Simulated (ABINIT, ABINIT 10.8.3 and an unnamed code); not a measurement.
**Do two plane-wave codes agree on MgO2 (R-3m)?**

Aim: repeat a many-body step on MgO2 (R-3m) in a second program.

Main program and level: ABINIT 10.8.3 and the unnamed code; LDA and many-body steps on it, plane waves.

Report form: the programs' logs are mostly left out.

**1. The structure**

Symmetry: R-3m, No. 166, trigonal system. Conventional cell: a = 3.210 Å, b = 3.210 Å, c = 10.482 Å, α = 90.00°, β = 90.00°, γ = 120.00°. Nearest to Mg lie 6 O at 2.11 Å. O has 1 O at 1.49 Å and 3 Mg at 2.11 Å nearest. Farther neighbours and most contacts between anions are not listed.

The cell and positions are those that the Materials Project relaxed with its own functionals (PBE, PBE+U or r2SCAN), kept fixed.

**2. Empty states on the mesh, 4×4×4 mesh, 112 bands**

This step: ABINIT 10.8.3; DFT, LDA, plane waves, norm-conserving pseudopotentials.

The sums over transitions need many empty states on a uniform mesh; this step solves for them.

Contents of run.abi:

```
acell 3*1.0 Angstrom
rprim 
  1.604761016024 0.926509204586 3.493978874900
  -1.604761016024 0.926509204586 3.493978874900
  0.000000000000 -1.853018409173 3.493978874900
ntypat 2
znucl 12 8
natom 3
typat 1 2 2
xred 
  0.000000000000 0.000000000000 0.000000000000
  0.428786000000 0.428786000000 0.428786000000
  0.571214000000 0.571214000000 0.571214000000
pp_dirpath "pseudos"
pseudos "Mg.upf, O.upf"
ecut 38
ngkpt 4 4 4
nshiftk 1
shiftk 0 0 0
kptopt 1
chksymbreak 0
irdden 1
istwfk *1
nband 112
prtvol 0
optdriver 6
gwr_task "HDIAGO"
paral_kgb 0
occopt 1
indata_prefix "in"
outdata_prefix "out"
tmpdata_prefix "tmp"
```

Run with:

```sh
$ OMP_NUM_THREADS=1 mpirun -n 4 abinit run.abi > log
```

This step gave:

- gap: 2.137 eV
- k of the valence top: 0.5, 0.5, 0.5
- k of the conduction bottom: 0.5, 0.5, 0.5
- least direct gap: 2.137 eV
- k points computed: 13
- lowest point of the top converged band, above the valence top: 110.2798 eV

On this mesh the gap is 2.137 eV.

The density comes from a self-consistent run that is not shown.

**3. Screening, 4×4×4 mesh, 48 bands, screening to 141.5 eV**

The RPA dielectric matrix is built and inverted for each q.

This step: RPA screening on LDA, plane waves, norm-conserving pseudopotentials.

run.abi, as its differences from that of step 2:

```diff
@@ -21,10 +21,11 @@
 chksymbreak 0
-irdden 1
 istwfk *1
-nband 112
-prtvol 0
-optdriver 6
-gwr_task "HDIAGO"
-paral_kgb 0
 occopt 1
+irdwfk 1
+optdriver 3
+nband 48
+ecuteps 5.2
+inclvkb 2
+awtr 1
+symchi 1
 indata_prefix "in"
```

Numbers from this step:

* ε∞ with local fields, on this mesh, along the program's q direction: 3.534
* the same without local fields: 3.877
* plasma frequency: 31.20 eV
* plane waves in the screening matrix: 109

Local fields lower ε∞ by 9 %. On a Γ-centred mesh this coarse the value itself is usually too large, while a short band sum pulls it down.

**4. ABINIT, norm-conserving, Godby-Needs plasmon pole**

The self-energy is evaluated for the states that the input lists, and the levels follow from it, in one-shot runs by the linearised quasiparticle equation.

This step: G0W0 on LDA, plane waves, norm-conserving pseudopotentials.

run.abi, as its differences from that of step 3:

```diff
@@ -24,8 +24,17 @@
 irdwfk 1
-optdriver 3
+optdriver 4
 nband 48
+gwcalctyp 0
+ecutsigx 38
+symsigma 1
+nkptgw 2
+kptgw 
+  0.5000000000 0.5000000000 0.5000000000
+  0.0000000000 0.0000000000 0.0000000000
+bdgw 
+  10 13
+  10 13
 ecuteps 5.2
-inclvkb 2
-awtr 1
-symchi 1
+irdscr 1
+ppmodel 1
 indata_prefix "in"
```

Numbers from this step:

| Quantity | Value |
| --- | --- |
| G0W0 gap on the points computed | 5.012 eV |
| starting gap on the mesh | 2.137 eV |
| k of the valence top | 0.5, 0.5, 0.5 |
| k of the conduction bottom | 0.5, 0.5, 0.5 |
| Z at the valence top | 0.793 |
| Z at the conduction bottom | 0.81 |
| least direct G0W0 gap on the computed points | 5.012 eV |

The gap on the mesh goes from 2.14 eV to 5.01 eV, a correction of +2.88 eV.

**5. Screening, 4×4×4 mesh, 48 bands, screening to 141.5 eV**

This step: RPA screening on LDA, plane waves, norm-conserving pseudopotentials.

run.abi, as its differences from that of step 4:

```diff
@@ -24,17 +24,14 @@
 irdwfk 1
-optdriver 4
+optdriver 3
 nband 48
-gwcalctyp 0
-ecutsigx 38
-symsigma 1
-nkptgw 2
-kptgw 
-  0.5000000000 0.5000000000 0.5000000000
-  0.0000000000 0.0000000000 0.0000000000
-bdgw 
-  10 13
-  10 13
 ecuteps 5.2
-irdscr 1
-ppmodel 1
+inclvkb 2
+awtr 1
+symchi 1
+gwcalctyp 2
+nfreqre 16
+freqremax 40 eV
+nfreqim 8
+spmeth 1
+nomegasf 120
 indata_prefix "in"
```

This step gave:

| Property | Result |
| --- | --- |
| ε∞ with local fields, on this mesh, along the program's q direction | 3.567 |
| the same without local fields | 3.912 |
| plasma frequency | 31.20 eV |
| plane waves in the screening matrix | 109 |

**6. ABINIT, norm-conserving, contour deformation**

This step: G0W0 on LDA, plane waves, norm-conserving pseudopotentials.

run.abi, as its differences from that of step 5:

```diff
@@ -24,14 +24,16 @@
 irdwfk 1
-optdriver 3
+optdriver 4
 nband 48
+gwcalctyp 2
+ecutsigx 38
+symsigma 1
+nkptgw 2
+kptgw 
+  0.5000000000 0.5000000000 0.5000000000
+  0.0000000000 0.0000000000 0.0000000000
+bdgw 
+  10 13
+  10 13
 ecuteps 5.2
-inclvkb 2
-awtr 1
-symchi 1
-gwcalctyp 2
-nfreqre 16
-freqremax 40 eV
-nfreqim 8
-spmeth 1
-nomegasf 120
+irdscr 1
 indata_prefix "in"
```

Numbers from this step:

| Quantity | Value |
| --- | --- |
| G0W0 gap on the points computed | 4.903 eV |
| starting gap on the mesh | 2.137 eV |
| k of the valence top | 0.5, 0.5, 0.5 |
| k of the conduction bottom | 0.5, 0.5, 0.5 |
| Z at the valence top | 0.748 |
| Z at the conduction bottom | 0.772 |
| least direct G0W0 gap on the computed points | 4.903 eV |

Against G0W0 in ABINIT (4×4×4 mesh, 48 bands, screening to 141.5 eV, Godby-Needs plasmon pole), the gap moves by −0.109 eV.

**7. The unnamed code, norm-conserving, Godby-Needs plasmon pole**

This step: unnamed code; G0W0 on LDA, plane waves, norm-conserving pseudopotentials.

G0W0 replaces the xc potential by the self-energy, built once from these orbitals. Only a window of levels is corrected, while the sums run over the empty bands that the input names.

Contents of input.yaml:

```yaml
crystal:
  lattice:
    - [1.604761016, 0.9265092046, 3.4939788749]
    - [-1.604761016, 0.9265092046, 3.4939788749]
    - [0.0, -1.8530184092, 3.4939788749]
  atoms:
    - { symbol: Mg, position: [0.0, 0.0, 0.0] }
    - { symbol: O, position: [0.428786, 0.428786, 0.428786] }
    - { symbol: O, position: [0.571214, 0.571214, 0.571214] }
kpoints:
  mp_grid: { grid: [4, 4, 4] }
hamiltonian:
  xc: lda
  pseudopotentials: { kind: nc, accuracy: standard }
scf:
  occupations: { method: fixed }
gw:
  n_empty_bands: 37
  ecut_chi: 141.5
  qp_bands: [v2, c2]
  qp_kpoints: [[0.5, 0.5, 0.5], [0.0, 0.0, 0.0]]
  screening: { model: godby_needs }
  pair_densities: pseudo
  plasmon_pole_fit_frequency: 31.1963
basis:
  ecutwfc: 1034.03
```

Run with:

```sh
$ dft run input.yaml --threads 4 --pin off --max-ram 7372MiB --backend cpu --events-out ev --progress --plain --runs-dir out
```

Run time: 3.9 s. Hardware: 4 threads; peak memory 0.3 GiB.

This step gave:

| Item | Value |
| --- | --- |
| G0W0 gap on the points computed | 5.097 eV |
| starting gap on the mesh | 2.135 eV |
| Z at the valence top | 0.7919 |
| Z at the conduction bottom | 0.8066 |
| k of the valence top | -0.5, -0.5, -0.5 |
| k of the conduction bottom | -0.5, -0.5, -0.5 |
| gap by the linearised equation | 5.122 eV |

Against G0W0 in ABINIT (4×4×4 mesh, 48 bands, screening to 141.5 eV, Godby-Needs plasmon pole), the gap moves by +0.085 eV.

**8. The unnamed code, PAW, contour deformation**

This step: G0W0 on LDA, plane waves, PAW.

input.yaml, the sections that differ from step 7:

```yaml
hamiltonian:
  xc: lda
gw:
  n_empty_bands: 37
  ecut_chi: 141.5
  qp_bands: [v2, c2]
  qp_kpoints: [[0.5, 0.5, 0.5], [0.0, 0.0, 0.0]]
  screening: { model: contour_deformation }
# crystal, kpoints, scf: as in step 7
# basis: removed
```

Elapsed: 2.3 s, on 4 threads; peak memory 0.26 GiB; 6.8 s of CPU time.

Numbers from this step:

| Property | Result |
| --- | --- |
| G0W0 gap on the points computed | 4.904 eV |
| starting gap on the mesh | 2.185 eV |
| Z at the valence top | 0.7512 |
| Z at the conduction bottom | 0.7724 |
| k of the valence top | -0.5, -0.5, -0.5 |
| k of the conduction bottom | -0.5, -0.5, -0.5 |
| gap by the linearised equation | 5.102 eV |

Against G0W0 in ABINIT (4×4×4 mesh, 48 bands, screening to 141.5 eV, contour deformation), the gap moves by +0.001 eV.

**9. The unnamed code, norm-conserving, contour deformation**

This step: G0W0 on LDA, plane waves, norm-conserving pseudopotentials.

input.yaml, as its differences from that of step 8:

```diff
@@ -13,2 +13,3 @@
   xc: lda
+  pseudopotentials: { kind: nc, accuracy: standard }
 scf:
@@ -21 +22,4 @@
   screening: { model: contour_deformation }
+  pair_densities: pseudo
+basis:
+  ecutwfc: 1034.03
```

It took 4.2 s on 4 threads; peak memory 0.3 GiB.

Numbers from this step:

* G0W0 gap on the points computed: 4.875 eV
* starting gap on the mesh: 2.135 eV
* k of the valence top: -0.5, -0.5, -0.5
* k of the conduction bottom: -0.5, -0.5, -0.5
* gap by the linearised equation: 5.018 eV

Against G0W0 in ABINIT (4×4×4 mesh, 48 bands, screening to 141.5 eV, contour deformation), the gap moves by −0.028 eV.

**10. Side by side**

Times are wall times on the hardware named with each run, good to a factor of about two.

| run | mesh | bands | screening cutoff (eV) | DFT gap (eV) | gap on the mesh (eV) | direct (eV) | ε∞ used | time |
| --- | --- | --- | --- | --- | --- | --- | --- | --- |
| ABINIT, norm-conserving, Godby-Needs plasmon pole | 4×4×4 | 48 | 141.5 | 2.137 | 5.012 | 5.012 | 3.53 | - |
| ABINIT, norm-conserving, contour deformation | 4×4×4 | 48 | 141.5 | 2.137 | 4.903 | 4.903 | 3.57 | - |
| unnamed code, norm-conserving, Godby-Needs plasmon pole | 4×4×4 | 48 | 141.5 | 2.135 | 5.097 | - | 3.38 | 3.9 s |
| unnamed code, PAW, contour deformation | 4×4×4 | 48 | 141.5 | 2.185 | 4.904 | - | 3.36 | 2.3 s |
| unnamed code, norm-conserving, contour deformation | 4×4×4 | 48 | 141.5 | 2.135 | 4.875 | - | 3.38 | 4.2 s |

**11. Results**

```json
{"ABINIT, norm-conserving, Godby-Needs plasmon pole": "5.012 eV", "ABINIT, norm-conserving, contour deformation": "4.903 eV", "unnamed code, norm-conserving, Godby-Needs plasmon pole": "5.097 eV", "unnamed code, PAW, contour deformation": "4.904 eV", "unnamed code, norm-conserving, contour deformation": "4.875 eV", "known limits": "not at the basis limit; coarse k mesh"}
```

unnamed code, norm-conserving, Godby-Needs plasmon pole lies +0.085 eV from ABINIT, norm-conserving, Godby-Needs plasmon pole; the starts differ by −0.002 eV and the shifts by +0.086 eV. The unnamed code solves the quasiparticle equation for its root while ABINIT linearises it; linearised, the unnamed code gives 5.122 eV, +0.110 eV from ABINIT. The unnamed code, PAW, contour deformation lies +0.001 eV from ABINIT, norm-conserving, contour deformation; the starts differ by +0.048 eV and the shifts by −0.047 eV. The unnamed code solves the quasiparticle equation for its root while ABINIT linearises it; linearised, the unnamed code gives 5.102 eV, +0.199 eV from ABINIT. The unnamed code, norm-conserving, contour deformation lies −0.028 eV from ABINIT, norm-conserving, contour deformation; the starts differ by −0.002 eV and the shifts by −0.026 eV. The unnamed code solves the quasiparticle equation for its root while ABINIT linearises it; linearised, the unnamed code gives 5.018 eV, +0.115 eV from ABINIT. Rows with PAW differ in potentials and in the treatment of core-valence exchange; only pairs with norm-conserving files and the same frequency model test the programs themselves. The unnamed code builds its density on the GW mesh itself and its time holds the whole chain; ABINIT read a density from a denser mesh. Bands and cutoff are finite, so the gap is not at the basis limit. The miss can reach some tenths of an eV and take either sign; the mesh is an error of its own. In the G0W0 runs levels were corrected at 2 k points alone, so a gap called «on the mesh» is the least over those, and an edge elsewhere would be missed. The 4×4×4 mesh is coarse for this cell (its supercell is 16 Å along the shortest edge). The RPA ε∞ on it, from the LDA start, is 2.95 and 4.24; such meshes misread the long-range screening, most where the gap is narrow. The program marks a band-edge row as in doubt, so the gap is less sure than its digits.

[Paths, hosts, dates, memory and timing lines, banners, echoed tables and standing remarks are left out of the program output.]

[Logs are printed without paths, hosts, clocks, repeated set-up lines and the standing remarks that a program may print on its own settings, such as how far it seeks lower states.]

[Runs of the session that timed out or met a known fault of the program may be left out.]

[Hosts, paths, dates, database ids (printed as entryN), source tags and the programs' standing remarks are cut or masked in the printed files.]

[G0W0 gaps are taken among the corrected bands and points alone; a level outside them can change the order at an edge.]

[Where the unnamed code stands beside ABINIT at settings called matched, ABINIT's density can come from a denser mesh and the files from another edition; pairs whose starting gaps differed by over 0.03 eV were left out, so agreement reads better than it is.]
